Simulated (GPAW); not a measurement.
# AlP: plasmons and their dispersion

Wanted: the plasmon energy of AlP and how it moves with q. The cell comes from an older database entry, whose edges can differ from later determinations, mostly by under a per cent.

Main program and level: GPAW 26.7.0; DFT, PBE, plane-wave PAW (GPAW data sets), scalar-relativistic, RPA, finite momentum transfer.

The database entry behind the starting cell differs from later determinations by our own check (0.1 to 0.3 % short, probably kX units), so it need not match the best structure at ambient conditions.

## Step 1: Set-up

It takes space group F-43m (No. 216, cubic). Conventional cell: a = 5.451 Å, b = 5.451 Å, c = 5.451 Å, α = 90.00°, β = 90.00°, γ = 90.00°. Nearest to P lie 4 Al at 2.36 Å. Nearest to Al lie 4 P at 2.36 Å. Farther neighbours are not listed.

## Step 2: Ground state

The self-consistent density comes first; it also tells whether there is a gap, which decides the occupations and the need for a Drude term.

This step: DFT, PBE, plane-wave PAW (GPAW data sets), scalar-relativistic, ground state (GPAW 26.7.0).

gs.py

```python
from ase import Atoms
from ase.dft.bandgap import bandgap
from gpaw import GPAW, PW, FermiDirac

atoms = Atoms(['P', 'Al'],
              cell=[[0.000000000000, 2.725500000000, 2.725500000000],
                    [2.725500000000, 0.000000000000, 2.725500000000],
                    [2.725500000000, 2.725500000000, 0.000000000000]],
              scaled_positions=[[0.750000000000, 0.750000000000, 0.750000000000],
                                [0.000000000000, 0.000000000000, 0.000000000000]],
              pbc=[True, True, True])
atoms.calc = GPAW(mode=PW(500), xc='PBE', kpts={'size': (7, 7, 7), 'gamma': True},
                  occupations=FermiDirac(0.05), maxiter=150, txt='gs.txt')
print('energy (eV)', atoms.get_potential_energy())
print('Fermi level (eV)', atoms.calc.get_fermi_level())
print('valence electrons', atoms.calc.get_number_of_electrons())
print('gap (eV)', bandgap(atoms.calc, output=None)[0])
print('direct gap (eV)', bandgap(atoms.calc, direct=True, output=None)[0])
atoms.calc.write('gs.gpw')
```

On the command line:

```bash
$ OMP_NUM_THREADS=1 python gs.py
```

Numbers of over 12 decimals in the logs are rounded to 6 here.

What it wrote:

```text
__  _  _
 | _ |_)|_||  |
 |__||  | ||/\| - 26.7.0

Versions:
  Python: 3.12.14
  ASE:    3.29.0
  Numpy:  2.5.5
  Scipy:  1.18.1
  Libxc:  7.0.0

Input parameters:
  mode=PW(ecut=500.0),
  kpts=MonkhorstPack(size=(7, 7, 7), gamma=True),
  maxiter=150,
  occupations=Occupations(name='fermi-dirac', width=0.05, fixmagmom=False),
  xc=XC(name='PBE')

Diagonalizing LCAO Hamiltonian
Converting LCAO to pw mode

[...]
|          6 |         8.862 |     0.000 |
|          7 |         8.862 |     0.000 |

Gap: 1.696 eV
Transition (v -> c):
  (s=0, k=0, n=3, [0.00, 0.00, 0.00]) -> (s=0, k=16, n=4, [0.43, 0.43, 0.00])
Direct/indirect transitions are different
Direct gap: 3.343 eV
Transition at: (s=0, k=0, n=3, [0.00, 0.00, 0.00])

--- standard output ---
energy (eV) -10.323186
Fermi level (eV) 5.133052
valence electrons 8.0
gap (eV) 1.696117
direct gap (eV) 3.343276
[key lines of the parts left out:]
Converged in 8 steps
Free energy:     -10.323186
dipole moment: (-6.402293, -6.402293, -6.402293)  # |e|*Ang
```

Wall time 4.2 s (1 thread of Intel Xeon Platinum 8488C (Sapphire Rapids), shared host); peak memory 0.13 GiB.

Read-outs, printed or worked out from the files:

| Quantity | Value |
| --- | --- |
| energy | -10.32 eV |
| Fermi energy | 5.133 eV |
| gap on the k-mesh | 1.696 eV |
| direct gap on the mesh | 3.343 eV |
| electrons | 8 |

There is a gap, 1.70 eV on this mesh (points off the mesh can give less).

## Step 3: Bands for the response

The response needs many more empty bands than the density does.

This step: DFT, PBE, plane-wave PAW (GPAW data sets), scalar-relativistic, bands at fixed density (GPAW 26.7.0).

nscf.py

```python
from ase.dft.bandgap import bandgap
from gpaw import GPAW, FermiDirac

calc = GPAW('gs.gpw').fixed_density(kpts={'size': (11, 11, 11), 'gamma': True}, nbands=31, convergence={'bands': 25},
                                    occupations=FermiDirac(0.001), txt='nscf.txt')
print('gap (eV)', bandgap(calc, output=None)[0])
print('direct gap (eV)', bandgap(calc, direct=True, output=None)[0])
print('top band over the Fermi level (eV)', min(calc.get_eigenvalues(kpt=k)[24] for k in range(len(calc.get_ibz_k_points()))) - calc.get_fermi_level())
calc.write('full.gpw', mode='all')
```

On the command line:

```bash
$ OMP_NUM_THREADS=1 python nscf.py
```

What it wrote:

```text
Diagonalizing LCAO Hamiltonian
Converting LCAO to pw mode
convergence criteria:
- Maximum integral of absolute [eigenst]ate change: 4e-08 eV^2 / valence electron
maximum number of iterations: 150

SCF iterations
|iter     |      energy | eigst |  dens |
|iter:   1||             | +3.43 |       |
|iter:   2||             | +1.68 |       |
|iter:   3||             | -0.48 |       |
[...]
|iter:   7||             | -5.89 |       |
|iter:   8||             | -6.90 |       |
|iter:   9||             | -7.61c|       |
SCF steps: 9
  __  _  _
 | _ |_)|_||  |
 |__||  | ||/\| - 26.7.0

Versions:
  Python: 3.12.14
  ASE:    3.29.0
  Numpy:  2.5.5
  Scipy:  1.18.1
  Libxc:  7.0.0

Input parameters:
  mode=PW(ecut=500.0),
  convergence={'bands': 25},
  gpts=array([20, 20, 20]),
  kpts=MonkhorstPack(size=(11, 11, 11), gamma=True),
  maxiter=150,
  nbands=31,
  occupations=Occupations(name='fermi-dirac', width=0.001, fixmagmom=False),
  parallel={},
  xc=XC(name='PBE')

--- standard output ---
gap (eV) 1.619547
direct gap (eV) 3.343276
top band over the Fermi level (eV) 27.584211
```

Run time: 15 s. Hardware: 1 thread; peak memory 0.18 GiB.

Read-outs, printed or worked out from the files:

| Quantity | Value |
| --- | --- |
| gap on the k-mesh | 1.620 eV |

## Step 4: Loss at finite momentum

At finite momentum transfer the loss function −Im 1/ε shows plasmons and single-particle transitions.

This step: DFT, PBE, plane-wave PAW (GPAW data sets), scalar-relativistic, RPA, finite momentum transfer (GPAW 26.7.0).

eels.py

```python
import numpy as np
from gpaw.response.df import DielectricFunction

df = DielectricFunction('full.gpw', frequencies={'type': 'nonlinear', 'domega0': 0.03, 'omega2': 8},
                        ecut=50,
                        eta=0.15,
                        nbands=25,
                        txt='df.txt')
for i, q_c in enumerate([[0.0909090909, 0.0000000000, 0.0000000000], [0.1818181818, 0.0000000000, 0.0000000000], [0.2727272727, 0.0000000000, 0.0000000000], [0.3636363636, 0.0000000000, 0.0000000000]]):
    df.get_eels_spectrum(xc='RPA', q_c=np.array(q_c), filename=f'eels_{i}.csv')
```

On the command line:

```bash
$ OMP_NUM_THREADS=1 python eels.py
```

What it wrote:

```text
Using integrator: PointIntegrator
NonLinearFrequencyDescriptor(from 0.000 to 44.193 eV, 449 points)
Nonperiodic BCs:  [False False False]
Using integrator: PointIntegrator
NonLinearFrequencyDescriptor(from 0.000 to 44.193 eV, 449 points)
Nonperiodic BCs:  [False False False]

Calculating chi0 body with:
    Ground state adapter containing:
    Number of spins: 1
    Number of kpoints: 1331
    Number of irreducible kpoints: 56
    Number of completely occupied states: 4
    Number of partially occupied states: 4

    Linear response parametrization:
    q_c: [0.0909090909, 0.0, 0.0]
    Number of frequency points: 449
    Planewave cutoff: 50.0
    Number of bands: 25
    Number of planewaves: 27
    Broadening (eta): 0.15

Integrating chi0 body.

Symmetries of q_c:
    Direct symmetries (Uq -> q): 6
    Indirect symmetries (TUq -> q): 0
In total 6 allowed symmetries.

286 groups of equivalent kpoints. 78.512397% reduction.

Integral kind: spectral function
```

Run time: 16 s. Hardware: 1 thread; peak memory 0.23 GiB.

This step gave:

```
centre of weight of the strongest loss peak in the window : 16.95 eV
```

The momentum lies along (-0.58, 0.58, 0.58); shown as far as the bands summed reach, 27 eV. Loss function −Im 1/ε(q,E) against energy loss; read off at these points:

```tsv
energy loss (eV)	q = 0.18 Å⁻¹	q = 0.36 Å⁻¹	q = 0.54 Å⁻¹	q = 0.73 Å⁻¹
0.0	0	0	0	0
1.0	0.00136	0.00126	0.00113	9.9e-4
2.0	0.00296	0.00274	0.00249	0.00221
3.0	0.00545	0.00544	0.00722	0.00637
4.0	0.0252	0.0179	0.0157	0.0168
5.0	0.0583	0.0449	0.0349	0.0308
6.0	0.0937	0.0806	0.0704	0.0507
7.0	0.113	0.108	0.0964	0.0841
8.0	0.180	0.205	0.149	0.133
9.0	0.256	0.175	0.187	0.174
10.0	0.279	0.295	0.270	0.187
11.0	0.379	0.337	0.322	0.280
12.0	0.515	0.491	0.467	0.384
13.0	0.697	0.711	0.731	0.593
14.0	1.35	1.22	0.958	0.857
15.0	2.16	1.76	1.33	1.02
15.7	3.11	2.35	1.73	1.21
16.0	2.85	2.34	1.72	1.25
17.0	3.08	3.12	2.53	1.73
17.3	3.15	3.03	2.55	1.90
18.0	3.00	2.78	2.78	2.28
18.5	2.45	2.55	2.67	2.54
18.7	2.22	2.64	2.81	2.44
19.0	2.02	2.40	2.61	2.30
20.0	1.27	1.42	1.78	2.34
21.0	0.740	0.925	1.30	1.78
22.0	0.569	0.681	0.919	1.21
23.0	0.424	0.489	0.636	0.840
24.0	0.298	0.369	0.457	0.566
25.0	0.274	0.278	0.304	0.374
26.0	0.255	0.242	0.243	0.281
27.0	0.190	0.177	0.181	0.196
```

The most distinct maxima of the loss function −Im 1/ε(q,E) (q = 0.18 Å⁻¹) lie at 15.7 and 17.3 eV, the highest at 17.3 eV.

## Step 5: Results

| Property | Result |
| --- | --- |
| centre of weight of the strongest loss peak in the window (loss at finite momentum, q = 0.18 per Å) | 17.0 eV |

**Reading.** At q = 0.18 Å⁻¹ the loss function has distinct maxima near 15.7 eV and 17.2 eV. Loss at finite momentum: the centre of weight of the main loss peak, taken over the points above half height, moves from 17.0 eV at q = 0.18 Å⁻¹ to 19.0 eV at 0.73 Å⁻¹. Heights and fine structure depend on the k-mesh and the broadening typed. The window ends at 27 eV, and stronger loss can lie above it. Excitons are missing, and the PBE gap sets the onset of loss too low as a rule.

[Machine, clock and banner lines and Python warnings are left out of the logs.]

[Logs are printed without paths, hosts, clocks, repeated set-up lines and the standing remarks that a program may print on its own settings, such as how far it seeks lower states.]

[Hosts, paths, dates, database ids (printed as entryN), source tags and the programs' standing remarks are cut or masked in the printed files.]
